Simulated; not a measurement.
# H3CNO2: valence-band photoemission, part 2 of 2

Aim: the valence spectrum of H3CNO2 from He I to hard X-rays, and which orbitals make each feature.

DFT, LDA, plane-wave PAW, default files, scalar-relativistic (the session's first sound run).

So far. Step 2 (The base run): At this level the gap is 2.83 eV on the path. Step 3 (With r²SCAN): At this level the gap is 3.42 eV on the path.

**4. Other settings: magnetization = {"spin_polarized": true}**

This step: DFT, LDA, plane-wave PAW, default files, scalar-relativistic; changed: magnetization = {"spin_polarized": true}.

Some settings are changed to see whether the read-outs move.

input.yaml

```yaml
crystal:
  lattice:
    - [3.6891492601, 0.0, 0.0]
    - [0.0, 13.616737, 0.0]
    - [-1.7900024107, 0.0, 5.2417892609]
  atoms:
    - { symbol: O, position: [0.561864, 0.612677, 0.653841], spin: 0.2 }
    - { symbol: O, position: [0.438136, 0.112677, 0.346159], spin: 0.2 }
    - { symbol: O, position: [0.41655, 0.384942, 0.327431], spin: 0.2 }
    - { symbol: O, position: [0.58345, 0.884942, 0.672569], spin: 0.2 }
    - { symbol: O, position: [0.837415, 0.464755, 0.780119], spin: 0.2 }
    - { symbol: O, position: [0.162585, 0.964755, 0.219881], spin: 0.2 }
    - { symbol: O, position: [0.16062, 0.53512, 0.19811], spin: 0.2 }
    - { symbol: O, position: [0.83938, 0.03512, 0.80189], spin: 0.2 }
    - { symbol: "N", position: [0.858647, 0.250722, 0.698182], spin: 0.2 }
    - { symbol: "N", position: [0.141353, 0.750722, 0.301818], spin: 0.2 }
    - { symbol: "N", position: [0.689153, 0.250537, 0.90002], spin: 0.2 }
    - { symbol: "N", position: [0.310847, 0.750537, 0.09998], spin: 0.2 }
    - { symbol: C, position: [0.607772, 0.523935, 0.618088], spin: 0.2 }
    - { symbol: C, position: [0.392228, 0.023935, 0.381912], spin: 0.2 }
    - { symbol: C, position: [0.379437, 0.474838, 0.360052], spin: 0.2 }
    - { symbol: C, position: [0.620563, 0.974838, 0.639948], spin: 0.2 }
    - { symbol: H, position: [0.993498, 0.499712, 0.982545], spin: 0.2 }
    - { symbol: H, position: [0.006502, 0.999712, 0.017455], spin: 0.2 }
    - { symbol: H, position: [0.241306, 0.687396, 0.411773], spin: 0.2 }
    - { symbol: H, position: [0.758694, 0.187396, 0.588227], spin: 0.2 }
    - { symbol: H, position: [0.747541, 0.311724, 0.58215], spin: 0.2 }
    - { symbol: H, position: [0.252459, 0.811724, 0.41785], spin: 0.2 }
    - { symbol: H, position: [0.217926, 0.688036, 0.99475], spin: 0.2 }
    - { symbol: H, position: [0.782074, 0.188036, 0.00525], spin: 0.2 }
    - { symbol: H, position: [0.796152, 0.310148, 0.014035], spin: 0.2 }
    - { symbol: H, position: [0.203848, 0.810148, 0.985965], spin: 0.2 }
    - { symbol: H, position: [0.162987, 0.252458, 0.765953], spin: 0.2 }
    - { symbol: H, position: [0.837013, 0.752458, 0.234047], spin: 0.2 }
kpoints:
  mp_grid: { grid: [6, 2, 4] }
scf:
  occupations: { method: fermi_dirac, width: 0.02 }
  n_extra_bands: 40
hamiltonian:
  xc: lda
  pseudopotentials: { kind: paw }
output:
  forces: true
  stress: true
  dos:
    projected:
      site_lists:
        O: [0, 1, 2, 3, 4, 5, 6, 7]
        "N": [8, 9, 10, 11]
        C: [12, 13, 14, 15]
        H: [16, 17, 18, 19, 20, 21, 22, 23, 24, 25, 26, 27]
    de: 0.05
    e_range: [-30, 12]
    nscf_kmesh: { grid: [10, 4, 8] }
magnetization:
  spin_polarized: true
```

Launch:

```
dft run input.yaml --threads 4 --pin off --max-ram 8192MiB --backend cpu --events-out ev --progress --plain --runs-dir out
```

The job ended after 3.6 min (4 threads of Arm Neoverse V2, shared host; peak memory 2.7 GiB; 14 min of CPU time).

Numbers from this step:

- free energy: -7096.4364 eV
- Fermi energy: 1.877 eV
- pressure: -5.035 GPa
- gap on the k-mesh: 2.829 eV
- share of occupied states in no projected shell: 0.0092 of the occupied states in the window

The DOS has structure finer than the step of the table below, so its rows give means over 1 eV, whole bins alone (the curve runs from -23.2 to 13.3 eV). Peaks (eV: height): total -8.5: 17.9, -6.4: 17.5, -2.0: 20.6, -1.6: 21.6; O 2p -6.4: 8.45, -2.0: 18.3, -1.6: 18.7, -0.5: 11.7; N 2p -8.5: 10.7, -7.1: 7.25, -4.9: 4.81, -2.3: 3.00; C 2p -19.2: 3.95, -18.5: 3.93, 3.2: 5.27, 6.6: 5.79; H 1s -14.2: 4.04, -8.5: 4.12, 10.1: 3.96, 10.7: 3.79.

Table of DOS by E, zero at the valence-band maximum; means over each step; 7 of 8 lines; values in states/eV/cell:

```tsv
E (eV)	total	O 2p	N 2p	C 2p	H 1s	O 2s	C 2s
-22	2.19	0.196	0.00161	0.0260	0.122	1.16	0.658
-21	5.50	0.467	0.00213	0.460	0.153	3.11	1.26
-20	1.77	0.0351	0.0957	0.120	0.325	0.345	0.0646
-19	9.34	0.218	0.252	1.87	0.780	4.22	0.0550
-18	1.20	0.0330	8.1e-4	0.322	0.00666	0.828	0.00157
-17	0	0	0	0	0	0	0
-16	0	0	0	0	0	0	0
-15	0	0	0	0	0	0	0
-14	4.00	0.00902	0.686	0.00265	1.17	0.00290	0.00254
-13	0	0	0	0	0	0	0
-12	0	0	0	0	0	0	0
-11	2.84	0.809	0.00454	0.919	0.218	0.319	0.538
-10	1.16	0.244	0.00260	0.453	0.0381	0.185	0.218
-9	3.11	0.878	1.15	0.196	0.644	0.0958	0.102
-8	7.52	1.01	4.21	0.310	1.57	0.195	0.108
-7	6.34	1.81	2.48	0.568	0.847	0.431	0.100
-6	11.9	5.74	1.54	2.35	0.602	1.32	0.117
-5	7.49	2.92	1.99	0.967	0.945	0.535	0.0249
-4	5.40	3.73	0.158	1.17	0.0857	0.199	0.0120
-3	2.26	1.76	0.0143	0.151	0.0678	0.193	0.0412
-2	13.9	11.2	1.71	0.252	0.257	0.0266	0.0719
-1	6.60	4.50	1.52	0.160	0.113	0.0169	0.0727
0	3.52	2.75	0.406	0.139	0.0373	0.00449	0.103
1	0	0	0	0	0	0	0
2	0	0	0	0	0	0	0
3	4.00	1.99	0.0114	1.76	0.0358	0.00254	0.00126
4	0	0	0	0	0	0	0
5	0.947	0.0189	0.117	0.0422	0.307	0.0500	0.0261
6	4.34	0.422	0.507	0.891	0.852	0.110	0.0693
7	6.78	0.869	0.880	1.77	0.969	0.140	0.110
8	6.15	0.160	1.01	0.277	1.44	0.150	0.156
9	8.57	0.201	1.25	0.323	2.02	0.180	0.222
10	9.15	0.232	1.05	0.251	2.61	0.170	0.364
11	9.99	0.398	0.841	0.591	2.24	0.192	0.921
12	9.09	0.620	0.343	0.834	1.34	0.250	0.694
```

Simulated valence spectra by photon energy, shown to 13 eV, since a deeper line would dwarf them at some energies; the 100 % can be that line's tail at the edge; this run's widths, added to any smearing of the DOS itself: Gaussian 0.45 eV, Lorentzian 0.2 eV plus 0.05 an eV of depth. Table of intensity by binding energy, zero at the valence-band maximum; values in % of the maximum within 13 eV:

```tsv
binding energy (eV)	21.2 eV	40.8 eV	1486.7 eV	2150 eV	9251.7 eV
-1.0	2.14	2.02	1.87	1.73	1.47
-0.5	4.06	3.86	2.93	2.62	2.05
0.0	19.9	19.2	11.2	9.42	6.08
0.5	52.0	49.9	28.0	23.4	14.7
1.0	48.1	45.4	25.6	21.6	14.1
1.5	85.3	84.9	40.4	32.0	16.8
2.0	88.5	87.5	43.8	35.3	19.9
2.5	33.0	31.0	21.2	18.7	14.0
3.0	22.6	21.8	26.2	25.0	22.9
3.5	30.5	29.5	38.6	37.3	34.9
4.0	36.7	31.9	27.8	25.9	22.4
4.5	49.1	39.4	37.0	35.1	31.8
5.0	52.9	41.1	54.9	54.0	52.6
5.5	63.8	52.4	84.4	83.9	83.1
6.0	67.9	56.1	99.3	99.4	99.4
6.5	56.4	45.2	76.3	76.2	76.0
7.0	52.0	38.6	52.3	51.8	50.7
7.5	45.4	32.5	39.9	39.2	38.0
8.0	48.4	32.8	30.1	29.0	27.1
8.5	51.2	34.1	26.8	25.5	23.0
9.0	25.5	18.0	19.7	19.1	17.9
9.5	11.3	8.42	14.9	14.9	14.7
10.0	10.2	7.92	23.3	23.8	24.1
10.5	12.6	10.2	34.3	35.0	35.5
11.0	11.8	10.6	34.8	35.4	35.7
11.5	-	6.61	22.4	22.8	23.0
12.0	-	3.29	13.2	13.5	13.7
12.5	-	2.50	12.8	13.1	13.4
```

Spectra as before, but with a recipe of its own (widths, and in some runs the light), which changes peak heights and what is resolved: Gaussian 0.45 eV, Lorentzian 0.2 eV plus 0.05 times the binding energy, linear light, analyser at 10°, Fermi edge at 300 K; some photon energies differ too.

The two runs compared:

```tsv
quantity	this run	base run	difference
gap on the k-mesh (eV)	2.8289	2.8289	9.3e-6
```

The gap on the k-mesh moves by 0.00 eV at most against the base run, and the converged energy is the same to the last digits.

**5. Summary of results**

```yaml
least_gap_on_the_mesh_and_the_path: 2.83 eV
strongest_listed_peak_within_13_ev_of_the_zero_at_1486p7_ev: 5.9 eV binding, mostly O 2s
strongest_listed_peak_within_13_ev_of_the_zero_at_21p2_ev: 1.7 eV binding, mostly O 2p
lda_2p4_min_on_4_threads: gap 2.83 eV, highest Al Kα peak within 13 eV at 5.9 eV (O 2s)
r2scan_3p9_min_on_4_threads: gap 3.42 eV, highest Al Kα peak within 13 eV at 6.2 eV (O 2s)
other_settings_3p6_min_on_4_threads: gap 2.83 eV, highest Al Kα peak within 13 eV at 5.9 eV (O 2s)
```

What this shows: H3CNO2 is an insulator or semiconductor at the base level (gap 2.83 eV), and its valence spectrum changes with photon energy as the shells' cross sections do. At 21.2 eV the valence spectrum has its highest listed peaks within 10.8 eV at 0.4 eV (O 2p), 1.7 eV (O 2p), 5.9 eV (O 2p), 7.0 eV (mixed, N 2p leading) and 8.3 eV (N 2p). At 1486.7 eV the valence spectrum has its highest listed peaks within 13 eV at 0.4 eV (O 2p), 1.7 eV (O 2p), 3.5 eV (O 2s), 5.9 eV (O 2s) and 10.8 eV (O 2s), and the deeper O 2s line at 19.1 eV is higher still. The shell named is the one with most of the intensity, cross sections included, not always the one with most states there. In the main run, from 1486.7 eV towards hard X-rays the O 2s share grows by 11 points, as its cross section falls more slowly with photon energy than those of the shells it gains on. With r²SCAN, the gap on the path moves from 2.83 to 3.42 eV. At 21.2 eV the area is led by O 2p (58 %), at 5414.7 eV by O 2s (72 %), a shell that the model's window at 21.2 eV leaves out. These are Kohn–Sham levels; self-energy shifts and satellites are missing. Each run has its own recipe for the spectra (widths, photon energies, in some runs the light), so peak heights and places can differ between runs for that reason too. The structure comes from a computed Materials Project entry, not from a measurement. Semilocal Kohn–Sham gaps are too small as a rule. Runs of this task that aren't shown: a run on the same cell and settings as one shown.

[Logs are printed without paths, hosts, clocks, repeated set-up lines and the standing remarks that a program may print on its own settings, such as how far it seeks lower states.]

[Hosts, paths, dates, database ids (printed as entryN), source tags and the programs' standing remarks are cut or masked in the printed files.]

[Maps of the electrostatic potential energy from the program leave out the sawtooth potential of an applied field or a dipole correction, so their vacuum need not be flat; work functions include it.]

[Peak lists hold at most the 14 tallest peaks of each spectrum; further lines can be left out.]
